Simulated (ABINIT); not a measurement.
# Quasiparticle gap of MgO (P6_3/mmc) in ABINIT, part 3 of 3

Aim: the G0W0 gap of MgO (P6_3/mmc) on LDA, step by step.

ABINIT 10.8.3; LDA and many-body steps on it, plane waves. Known limits of the many-body steps: not at the basis limit; coarse k mesh.

So far. Step 4 (Empty states on the mesh, 3×3×4 mesh, 235 bands): On this mesh the gap is 3.366 eV. Step 5 (Screening, 3×3×4 mesh, 227 bands, screening to 244.9 eV): Local fields lower ε∞ by 8 %. On a Γ-centred mesh this coarse the value itself is usually too large, while a short band sum pulls it down.

**6. Self-energy, 3×3×4 mesh, 227 bands, screening to 244.9 eV**

The self-energy is evaluated for the states that the input lists, and the levels follow from it, in one-shot runs by the linearised quasiparticle equation.

This step: G0W0 on LDA, plane waves, norm-conserving pseudopotentials.

File run.abi:

```
acell 3*1.0 Angstrom
rprim 
  3.486377862706 0.000000000024 0.000000000000
  -1.743188931373 3.019291796283 0.000000000000
  0.000000000000 0.000000000000 4.178041220000
ntypat 2
znucl 12 8
natom 4
typat 1 1 2 2
xred 
  0.666666666667 0.333333333333 0.750000000000
  0.333333333333 0.666666666667 0.250000000000
  0.666666666667 0.333333333333 0.250000000000
  0.333333333333 0.666666666667 0.750000000000
pp_dirpath "pseudos"
pseudos "Mg.upf, O.upf"
ecut 38
ngkpt 3 3 4
nshiftk 1
shiftk 0 0 0
kptopt 1
chksymbreak 0
istwfk *1
occopt 1
irdwfk 1
optdriver 4
nband 227
gwcalctyp 0
ecutsigx 38
symsigma 1
nkptgw 2
kptgw 
  0.0000000000 0.0000000000 0.0000000000
  0.0000000000 0.0000000000 0.5000000000
bdgw 
  14 18
  13 18
ecuteps 9
irdscr 1
ppmodel 1
indata_prefix "in"
outdata_prefix "out"
tmpdata_prefix "tmp"
```

On the command line:

```console
OMP_NUM_THREADS=1 mpirun -n 8 abinit run.abi > log
```

Numbers of over 12 decimals in the logs are rounded to 6 here.

Output:

```text
.Version 10.8.3 of ABINIT. v10.8.2 released Aug 2026.

 Symmetries : space group P6_3/m m c (#194); Bravais hP (primitive hexag.)
[... echo of the input left out ...]
== DATASET  1 ==================================================================
-   mpi_nproc: 8, omp_nthreads: 1 (-1 if OMP is not activated)

--- !DatasetInfo
iteration_state: {dtset: 1, }
dimensions: {natom: 4, nkpt: 9, mband: 227, nsppol: 1, nspinor: 1, nspden: 1, mpw: 3333, }
cutoff_energies: {ecut:  38.0, pawecutdg:  -1.0, }
electrons: {nelect:   3.20000000E+01, charge:   0.00000000E+00, occopt:   1.00000000E+00, tsmear:   1.00000000E-02, }

 SIGMA: Calculation of the GW corrections

 Based on a program developped by R.W. Godby, V. Olevano, G. Onida, and L. Reining.
 Incorporated in ABINIT by V. Olevano, G.-M. Rignanese, and M. Torrent.
.Using double precision arithmetic ; gwpc =  8

[... cell and pseudopotentials left out ...]
--------------------------------------------------------------------------------

 ==== K-mesh for the wavefunctions ====
 Number of points in the irreducible wedge :     9
[... list of points left out ...]
 Together with 24 symmetry operations and time-reversal symmetry
 yields    36 points in the full Brillouin Zone.

 ==== Q-mesh for screening function ====
 Number of points in the irreducible wedge :     9
[... list of points left out ...]
 Together with 24 symmetry operations and time-reversal symmetry
 yields    36 points in the full Brillouin Zone.

 vcoul_init : cutoff-mode = AUXILIARY_FUNCTION
 q-points for optical limit:   1
     1)      0.000010    0.000020    0.000030
 setmesh: FFT mesh size selected  =    36x   36x   48
          total number of points  =        62208

 Number of electrons calculated from density =   32.0000; Expected =   32.0000
 average of density, n =  0.107820
 r_s =    1.3034
 omega_plasma =   31.6742 [eV]

 === KS Band Gaps ===
  >>>> For spin  1
   Minimum direct gap =   3.3664 [eV], located at k-point      :   0.0000  0.0000  0.0000
   Fundamental gap    =   3.3664 [eV], Top of valence bands at :   0.0000  0.0000  0.0000
                                       Bottom of conduction at :   0.0000  0.0000  0.0000
 SIGMA fundamental parameters:
 PLASMON POLE MODEL  1
 number of plane-waves for SigmaX                 3327
 number of plane-waves for SigmaC and W            377
 number of plane-waves for wavefunctions          3327
 number of bands                                   227
 number of independent spin polarizations            1
 number of spinorial components                      1
 number of k-points in IBZ                           9
 number of q-points in IBZ                           9
 number of symmetry operations                      24
 number of k-points in BZ                           36
 number of q-points in BZ                           36
 number of frequencies for dSigma/dE                 9
 frequency step for dSigma/dE [eV]                0.25
 number of omega for Sigma on real axis              0
 max omega for Sigma on real axis  [eV]           0.00
 zcut for avoiding poles [eV]                     0.10

 EPSILON^-1 parameters (SCR file):
 dimension of the eps^-1 matrix on file            377
 dimension of the eps^-1 matrix used               377
 number of plane-waves for wavefunctions          3327
 number of bands                                   227
 number of q-points in IBZ                           9
 number of frequencies                               2
 number of real frequencies                          1
 number of imag frequencies                          1

 matrix elements of self-energy operator (all in [eV])

 Perturbative Calculation

--- !SelfEnergy_ee
iteration_state: {dtset: 1, }
kpoint     : [   0.000,    0.000,    0.000, ]
spin       : 1
KS_gap     :    3.366
QP_gap     :    5.781
Delta_QP_KS:    2.414
data: !SigmaeeData |
     Band     E0 <VxcDFT>   SigX SigC(E0)      Z dSigC/dE  Sig(E)    E-E0       E
       14   2.123 -18.920 -24.451   3.745   0.798  -0.253 -20.345  -1.425   0.698
       15   2.123 -18.920 -24.451   3.745   0.798  -0.253 -20.345  -1.425   0.698
       16   2.920 -19.927 -25.206   3.663   0.799  -0.251 -21.219  -1.292   1.628
       17   6.286 -11.373  -6.894  -3.171   0.857  -0.166 -10.251   1.122   7.408
       18  12.186 -10.863  -5.032  -4.015   0.864  -0.157  -9.294   1.569  13.755

--- !SelfEnergy_ee
iteration_state: {dtset: 1, }
kpoint     : [   0.000,    0.000,    0.500, ]
spin       : 1
KS_gap     :    7.649
QP_gap     :   10.460
Delta_QP_KS:    2.810
data: !SigmaeeData |
     Band     E0 <VxcDFT>   SigX SigC(E0)      Z dSigC/dE  Sig(E)    E-E0       E
       13   1.635 -18.628 -24.305   3.829   0.797  -0.255 -20.101  -1.472   0.162
       14   1.635 -18.628 -24.305   3.829   0.797  -0.255 -20.101  -1.472   0.162
       15   1.635 -18.628 -24.305   3.829   0.797  -0.255 -20.101  -1.472   0.162
       16   1.635 -18.628 -24.305   3.829   0.797  -0.255 -20.101  -1.472   0.162
       17   9.284 -12.548  -7.592  -3.375   0.846  -0.182 -11.210   1.338  10.622
       18   9.284 -12.548  -7.592  -3.375   0.846  -0.182 -11.210   1.338  10.622

== END DATASET(S) ==============================================================
================================================================================

 -outvars: echo values of variables after computation  --------
           etotal      0.0000000000E+00
            nband         227
             nkpt           9
          spgroup         194
 [... the other variables as echoed above ...]

 Calculation completed.
```

The job ended after 18 s (8 MPI ranks of Arm Neoverse V2, shared host; peak memory 2 GiB; 2.4 min of CPU time).

Numbers from this step:

| Item | Value |
| --- | --- |
| G0W0 gap on the points computed | 5.78 eV |
| starting gap on the mesh | 3.366 eV |
| k of the valence top | 0, 0, 0 |
| k of the conduction bottom | 0, 0, 0 |
| Z at the valence top | 0.799 |
| Z at the conduction bottom | 0.857 |
| least direct G0W0 gap on the computed points | 5.78 eV |

The gap on the mesh goes from 3.37 eV to 5.78 eV, a correction of +2.41 eV.

Limits: finite bands, cutoff and mesh; coarse k mesh. v1 is the top filled band, c1 the lowest empty one. The levels before and after the correction (eV, zero at the valence-band top of each column):

```csv
,conduction bottom,valence top
Kohn-Sham,3.37,0.00
G0W0,5.78,0.00
```

```
             level  energy (eV)
Kohn-Sham  Γ v3-v2       -0.797
Kohn-Sham     Γ v1        0.000
Kohn-Sham     Γ c1        3.366
Kohn-Sham     Γ c2        9.266
     G0W0  Γ v3-v2       -0.930
     G0W0     Γ v1        0.000
     G0W0     Γ c1        5.780
     G0W0     Γ c2       12.127
```

**7. Where the time went**

Times are wall times on 8 MPI ranks of Arm Neoverse V2, shared host, good to a factor of about two.

| step | time | share | memory (GiB) |
| --- | --- | --- | --- |
| ground state | 10 s | 8 % | 0.58 |
| bands along the symmetry lines | 11 s | 8 % | 0.58 |
| empty states on the mesh | 51 s | 37 % | 5.2 |
| screening | 46 s | 34 % | 1.8 |
| self-energy | 18 s | 13 % | 2 |

**8. What came out**

```yaml
lda_gap: 3.37 eV, direct
g0w0_gap_on_the_mesh: 5.78 eV
gw_settings: 3×3×4 mesh, 227 bands, screening to 244.9 eV, Godby-Needs plasmon pole
known_limits: not at the basis limit; coarse k mesh
```

G0W0 moves the gap on the mesh from 3.37 eV to 5.78 eV (+2.41 eV), with Z of 0.80 and 0.86 at the edges. Local fields lower the RPA ε∞ on this mesh from 3.24 to 2.99; a Γ-centred mesh this coarse tends to raise both, most where the direct gap is narrow, while a short band sum lowers them. Only 2 of the mesh's irreducible points were corrected, so a valley elsewhere could overtake. Bands and cutoff are finite, so the gap is not at the basis limit. The miss can reach some tenths of an eV and take either sign; the mesh is an error of its own. In the G0W0 run levels were corrected at 2 k points alone, so a gap called «on the mesh» is the least over those, and an edge elsewhere would be missed. The 3×3×4 mesh is coarse for this cell, which bears on the long-range parts of exchange and screening.

[Paths, hosts, dates, memory and timing lines, banners, echoed tables and standing remarks are left out of the program output.]

[Logs are printed without paths, hosts, clocks, repeated set-up lines and the standing remarks that a program may print on its own settings, such as how far it seeks lower states.]

[Runs of the session that timed out or met a known fault of the program may be left out.]

[Hosts, paths, dates, database ids (printed as entryN), source tags and the programs' standing remarks are cut or masked in the printed files.]

[G0W0 gaps are taken among the corrected bands and points alone; a level outside them can change the order at an edge.]

[Where the unnamed code stands beside ABINIT at settings called matched, ABINIT's density can come from a denser mesh and the files from another edition; pairs whose starting gaps differed by over 0.03 eV were left out, so agreement reads better than it is.]
